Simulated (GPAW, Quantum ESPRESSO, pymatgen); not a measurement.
# GaCo: is the PBE cell converged?, part 2 of 2

A determination of GaCo (Zeitschrift fuer Metallkunde 73 311 1982; from the Crystallography Open Database) has the symmetry Pm-3m by its coordinates and, in the standard setting, a = 2.8831 Å; the temperature isn't stated. Of 1 other database entry left by a screen for date, conditions and known doubts (one for each paper, copies merged, outliers from papers on other subjects dropped), 1 agrees within 0.3 % on the edges; its volume differs by -0.5 %. The runs start from another database entry of the same phase, one of these (a = 2.8780 Å). The calculations give a static lattice, without the thermal and zero-point expansion that the measured cell holds, so a cell somewhat smaller than measured can be the better one. The base settings aren't converged: a higher cutoff moves the PBE volume by +0.4 %. Before PBE is judged against this, how far do numerical settings and the program move its result?

Plane-wave DFT relaxations.

So far. Step 4 (PBE, no spin): PBE, no spin: volume error -0.6 %, against -0.6 % for PBE; the edges move by 0.00 % at most, and both runs are without moments. Step 5 (PBE, k-mesh 8×8×8): PBE, k-mesh 8×8×8: volume error -0.5 %, against -0.6 % for PBE; the final pressure is -0.04 GPa.

## Step 6: PBE, k-mesh 14×14×14

Level of this step: DFT, PBE, plane waves, GBRV 1.5 ultrasoft potentials, scalar-relativistic, ferromagnetic start, cell and ions relaxed at zero pressure, no thermal or zero-point expansion (Quantum ESPRESSO).

This run takes the base input with another k-mesh, to see whether the cell has converged in Brillouin-zone sampling.

Contents of pw.in:

```
&control
  calculation = 'vc-relax'
  pseudo_dir = './'
  outdir = './tmp'
  disk_io = 'none'
  tstress = .true.
  tprnfor = .true.
  forc_conv_thr = 3.89e-04
  etot_conv_thr = 1.0e-4
  nstep = 60
/
&system
  ibrav = 0
  nat = 2
  ntyp = 2
  ecutwfc = 40
  ecutrho = 240
  occupations = 'smearing'
  smearing = 'fd'
  degauss = 0.00367
  nspin = 2
  starting_magnetization(2) = 0.40
/
&electrons
  conv_thr = 1.0e-08
  mixing_beta = 0.4
  electron_maxstep = 120
/
&ions
/
&cell
  press_conv_thr = 0.15
/
ATOMIC_SPECIES
  Ga 69.723 ga_pbe_v1.4.uspp.F.UPF
  Co 58.933 co_pbe_v1.2.uspp.F.UPF
CELL_PARAMETERS angstrom
  2.87800000 0.00000000 0.00000000
  0.00000000 2.87800000 0.00000000
  0.00000000 0.00000000 2.87800000
ATOMIC_POSITIONS crystal
  Ga 0.50000000 0.50000000 0.50000000
  Co 0.00000000 0.00000000 0.00000000
K_POINTS automatic
  14 14 14 0 0 0
```

Command:

```
$ OMP_NUM_THREADS=1 mpirun -n 4 pw.x -nk 4 -in pw.in > pw.x.log
```

Output:

```text
[banner, memory and clock lines left out]
Program PWSCF v.7.5 starts

          URL

     Message from routine setup:
     using ibrav=0 with symmetry is DISCOURAGED, use correct ibrav instead

     G-vector sticks info

     bravais-lattice index     =            0
     lattice parameter (alat)  =       5.4386  a.u.
     unit-cell volume          =     160.8677 (a.u.)^3
     number of atoms/cell      =            2
[...]
Computing stress (Cartesian axis) and pressure

          total   stress  (Ry/bohr**3)                   (kbar)     P=       -0.43
[...]
0.00000000  -0.00000292   0.00000000            0.00       -0.43        0.00
   0.00000000   0.00000000  -0.00000292            0.00        0.00       -0.43

     Message from routine punch:
     Nothing written, as per user request (disk_io='none')

     [... timings left out ...]
[key lines of the parts left out:]
!    total energy              =    -713.86411229 Ry
total magnetization       =     0.00 Bohr mag/cell
the Fermi energy is    17.9689 ev
convergence has been achieved in  11 iterations
```

Run time: 40 s. Hardware: 4 MPI ranks of Arm Neoverse V2, shared host; peak memory 0.31 GiB.

Conventional cell: a = 2.8777 Å (-0.19 %); volume 11.915 Å³ an atom; the starting moments died out.

PBE, k-mesh 14×14×14: volume error -0.6 %, against -0.6 % for PBE; the edges move by 0.01 % at most.

## Step 7: PBE (GPAW)

PBE is run once more in GPAW, as an independent check.

An ASE script drives it: GPAW 26.7.0, plane waves to 700 eV, k-mesh 11×11×11, Fermi–Dirac 0.05 eV, symmetry fixed, BFGS on atoms and cell to 0.01 eV/Å.

Command:

```
$ OMP_NUM_THREADS=1 mpirun -n 4 gpaw python run.py > run.log
```

Output:

```text
Step     Time          Energy          fmax
BFGS:    0 --:--:--      -11.699612        0.191504
BFGS:    1 --:--:--      -11.700975        0.133556
BFGS:    2 --:--:--      -11.702315        0.002554
converged: True
cell: [ 2.89104  2.89104  2.89104 90.      90.      90.     ]
pressure (GPa): 0.034
```

Conventional cell: a = 2.8910 Å (+0.28 %); volume 12.082 Å³ an atom; the starting moments died out.

PBE (GPAW): volume error +0.8 %, against -0.6 % for PBE; the edges move by 0.47 % at most; the base run's own cutoff isn't converged, which accounts for part at most of it.

## Step 8: PBE (QE, PseudoDojo)

Quantum ESPRESSO runs PBE again with another set of potentials, PseudoDojo 0.4.1 norm-conserving, and a cutoff of 1143 eV that wasn't tested.

Edit pw.in of step 6 so:

```diff
@@ -15,4 +15,4 @@
   ntyp = 2
-  ecutwfc = 40
-  ecutrho = 240
+  ecutwfc = 84
+  ecutrho = 336
   occupations = 'smearing'
@@ -34,4 +34,4 @@
 ATOMIC_SPECIES
-  Ga 69.723 ga_pbe_v1.4.uspp.F.UPF
-  Co 58.933 co_pbe_v1.2.uspp.F.UPF
+  Ga 69.723 Ga.upf
+  Co 58.933 Co.upf
 CELL_PARAMETERS angstrom
@@ -44,2 +44,2 @@
 K_POINTS automatic
-  14 14 14 0 0 0
+  11 11 11 0 0 0
```

Command:

```
$ OMP_NUM_THREADS=1 mpirun -n 4 pw.x -nk 4 -in pw.in > pw.x.log
```

Output:

```text
[banner, memory and clock lines left out]
Program PWSCF v.7.5 starts

          URL

     Message from routine setup:
     using ibrav=0 with symmetry is DISCOURAGED, use correct ibrav instead

     G-vector sticks info

     bravais-lattice index     =            0
     lattice parameter (alat)  =       5.4386  a.u.
     unit-cell volume          =     160.8677 (a.u.)^3
     number of atoms/cell      =            2
[...]
Computing stress (Cartesian axis) and pressure

          total   stress  (Ry/bohr**3)                   (kbar)     P=       -0.98
[...]
0.00000000  -0.00000668   0.00000000            0.00       -0.98        0.00
   0.00000000   0.00000000  -0.00000668            0.00        0.00       -0.98

     Message from routine punch:
     Nothing written, as per user request (disk_io='none')

     [... timings left out ...]
[key lines of the parts left out:]
!    total energy              =    -459.05381730 Ry
total magnetization       =    -0.00 Bohr mag/cell
the Fermi energy is    18.1214 ev
convergence has been achieved in  20 iterations
```

The job ended after 58 s (4 MPI ranks; peak memory 0.3 GiB; 3.8 min of CPU time).

Conventional cell: a = 2.8744 Å (-0.30 %); volume 11.875 Å³ an atom; the starting moments died out.

PBE (QE, PseudoDojo): volume error -0.9 %, against -0.6 % for PBE; the edges move by 0.11 % at most.

## Step 9: PBE, k-mesh 6×6×6

The next run changes the settings shown in the input.

Edit pw.in of step 8 so:

```diff
@@ -15,4 +15,4 @@
   ntyp = 2
-  ecutwfc = 84
-  ecutrho = 336
+  ecutwfc = 40
+  ecutrho = 240
   occupations = 'smearing'
@@ -34,4 +34,4 @@
 ATOMIC_SPECIES
-  Ga 69.723 Ga.upf
-  Co 58.933 Co.upf
+  Ga 69.723 ga_pbe_v1.4.uspp.F.UPF
+  Co 58.933 co_pbe_v1.2.uspp.F.UPF
 CELL_PARAMETERS angstrom
@@ -44,2 +44,2 @@
 K_POINTS automatic
-  11 11 11 0 0 0
+  6 6 6 0 0 0
```

Output:

```text
[banner, memory and clock lines left out]
Program PWSCF v.7.5 starts

          URL

     Message from routine setup:
     using ibrav=0 with symmetry is DISCOURAGED, use correct ibrav instead

     G-vector sticks info

     bravais-lattice index     =            0
     lattice parameter (alat)  =       5.4386  a.u.
     unit-cell volume          =     160.8677 (a.u.)^3
     number of atoms/cell      =            2
     number of atomic types    =            2
     number of electrons       =        36.00
     number of Kohn-Sham states=           22
     kinetic-energy cutoff     =      40.0000  Ry
     charge density cutoff     =     240.0000  Ry
     scf convergence threshold =      1.0E-08
     mixing beta               =       0.4000
     number of iterations used =            8  plain     mixing
     energy convergence thresh.=      1.0E-04
     force convergence thresh. =      3.9E-04
     press convergence thresh. =      1.5E-01
     Exchange-correlation= SLA  PW   PBE  PBE
                           (   1   4   3   4   0   0   0)
     nstep                     =           60

     celldm(1)=   5.438632  celldm(2)=   0.000000  celldm(3)=   0.000000
     celldm(4)=   0.000000  celldm(5)=   0.000000  celldm(6)=   0.000000

     crystal axes: (cart. coord. in units of alat)
               a(1) = (   1.000000   0.000000   0.000000 )
               a(2) = (   0.000000   1.000000   0.000000 )
               a(3) = (   0.000000   0.000000   1.000000 )

     reciprocal axes: (cart. coord. in units 2 pi/alat)
               b(1) = (  1.000000  0.000000  0.000000 )
               b(2) = (  0.000000  1.000000  0.000000 )
               b(3) = (  0.000000  0.000000  1.000000 )

     PseudoPot. # 1 for Ga read from file:
     ./ga_pbe_v1.4.uspp.F.UPF
     Pseudo is Ultrasoft + core correction, Zval = 19.0
     Generated by new atomic code, or converted to UPF format
     Using radial grid of  871 points,  6 beta functions with:
                l(1) =   0
                l(2) =   0
                l(3) =   1
[...]
Q(r) pseudized with  8 coefficients,  rinner =    1.250   1.250   1.250
                                                       1.250   1.250

     PseudoPot. # 2 for Co read from file:
     ./co_pbe_v1.2.uspp.F.UPF
     Pseudo is Ultrasoft + core correction, Zval = 17.0
     Generated by new atomic code, or converted to UPF format
     Using radial grid of  863 points,  6 beta functions with:
[...]
l(5) =   2
                l(6) =   2
     Q(r) pseudized with  8 coefficients,  rinner =    1.200   1.200   1.200
                                                       1.200   1.200

     atomic species   valence    mass     pseudopotential
[...]
iteration #  2     ecut=    40.00 Ry     beta= 0.40
     Davidson diagonalization with overlap
     ethr =  1.03E-12,  avg # of iterations =  2.7

     total energy              =    -713.86480832 Ry
     estimated scf accuracy    <          1.3E-09 Ry

     total magnetization       =     0.00 Bohr mag/cell
     absolute magnetization    =     0.00 Bohr mag/cell

     iteration #  3     ecut=    40.00 Ry     beta= 0.40
     Davidson diagonalization with overlap
     ethr =  1.03E-12,  avg # of iterations =  2.2

     Magnetic moment per site  (integrated on atomic sphere of radius R)
     atom   1 (R=0.357)  charge= 17.2173  magn= -0.0000
     atom   2 (R=0.357)  charge= 15.6960  magn=  0.0007

     End of self-consistent calculation
     [... eigenvalues left out ...]
     the Fermi energy is    17.9563 ev

!    total energy              =    -713.86480832 Ry
     estimated scf accuracy    <          5.3E-11 Ry
     smearing contrib. (-TS)   =      -0.00070112 Ry
     internal energy E=F+TS    =    -713.86410720 Ry

     The total energy is F=E-TS. E is the sum of the following terms:
     one-electron contribution =    -442.69761379 Ry
     hartree contribution      =     244.76015198 Ry
     xc contribution           =     -81.40763336 Ry
     ewald contribution        =    -434.51901203 Ry

     total magnetization       =     0.00 Bohr mag/cell
     absolute magnetization    =     0.00 Bohr mag/cell

     convergence has been achieved in   3 iterations

     Forces acting on atoms (cartesian axes, Ry/au):

     atom    1 type  1   force =     0.00000000    0.00000000    0.00000000
     atom    2 type  2   force =     0.00000000    0.00000000    0.00000000

     Total force =     0.000000     Total SCF correction =     0.000000

     Computing stress (Cartesian axis) and pressure

          total   stress  (Ry/bohr**3)                   (kbar)     P=       -0.30
[...]
0.00000000  -0.00000205   0.00000000            0.00       -0.30        0.00
   0.00000000   0.00000000  -0.00000205            0.00        0.00       -0.30

     Message from routine bfgs:
     history already reset at previous step: exiting
     Energy error            =      2.3E-08 Ry
     Gradient error          =      0.0E+00 Ry/Bohr
     Cell gradient error     =      3.0E-01 kbar

     bfgs failed after   4 scf cycles and   2 bfgs steps, convergence not achieved
     (criteria: energy <  1.0E-04 Ry, force <  3.9E-04 Ry/Bohr, cell <  1.5E-01 kbar)

     End of BFGS Geometry Optimization

     Final enthalpy           =    -713.8648083174 Ry

     File ./tmp/pwscf.bfgs deleted, as requested
Begin final coordinates
     new unit-cell volume =    160.68506 a.u.^3 (    23.81107 Ang^3 )
     density =      8.97223 g/cm^3

CELL_PARAMETERS (angstrom)
[...]
0.000000000   2.876910135   0.000000000
   0.000000000   0.000000000   2.876910135

ATOMIC_POSITIONS (crystal)
Ga               0.5000000000        0.5000000000        0.5000000000
Co               0.0000000000        0.0000000000        0.0000000000
End final coordinates

     Message from routine punch:
     Nothing written, as per user request (disk_io='none')
     Message from routine punch:
     Nothing written, as per user request (disk_io='none')

     [... timings left out ...]
```

The job ended after 26 s (4 MPI ranks; peak memory 0.25 GiB).

The run stopped without converging, so none of its numbers is a property of the system.

## Step 10: All runs together

| run | Δa (%) | ΔV (%) | wall time |
| --- | --- | --- | --- |
| PBE | -0.20 | -0.6 | 25 s |
| PBE, cutoff 735 eV | -0.08 | -0.2 | 43 s |
| PBE, no spin | -0.19 | -0.6 | 9.6 s |
| PBE, k-mesh 14×14×14 | -0.19 | -0.6 | 40 s |
| PBE (GPAW) | +0.28 | +0.8 | – |
| PBE (QE, PseudoDojo) | -0.30 | -0.9 | 58 s |

Quantum ESPRESSO times are on 4 MPI ranks of Arm Neoverse V2, shared host.

## Step 11: Results

```yaml
measured_volume: 11.983 Å³ an atom
pbe_base_settings: 11.912 Å³ an atom (-0.6 %)
range_over_the_runs_of_the_table: -0.9 to +0.8 %
```

Among the runs of the table, settings and programs move the PBE volume by 1.4 points at most (PBE (GPAW)) and single edges by 0.47 %, against a volume error of -0.6 % in the base run. A denser mesh and a higher cutoff move no edge by more than 0.12 %, so the base run isn't converged beyond that, and a plateau wasn't shown. The change in volume isn't small beside the error itself, so the nearness to experiment shouldn't be read finely. Across programs and their potentials the volume differs by +1.4 points (PBE (GPAW)) and -0.3 points (PBE (QE, PseudoDojo)); against the run at the higher cutoff the differences are +1.1 and -0.7 points. For PBE (GPAW), the base run's own cutoff isn't converged, which accounts for part at most of it. Thermal and zero-point motion add to the measured volume, from a few tenths of a percent in stiff or open networks to a few percent in soft salts, soft metals and crystals of the lightest elements. A static lattice lacks it, so the fair target lies below the measured volume, by an amount that wasn't calculated. The other entries differ from the reference by up to 0.5 % in volume. The series held 11 more runs that this account leaves out, of which 1 used unsound settings on purpose and 2 others didn't finish. Their results may lie outside the ranges given here.

[Logs are printed without paths, hosts, clocks, repeated set-up lines and the standing remarks that a program may print on its own settings, such as how far it seeks lower states.]

[Hosts, paths, dates, database ids (printed as entryN), source tags and the programs' standing remarks are cut or masked in the printed files.]

[Quantum ESPRESSO's closing line is left out.]
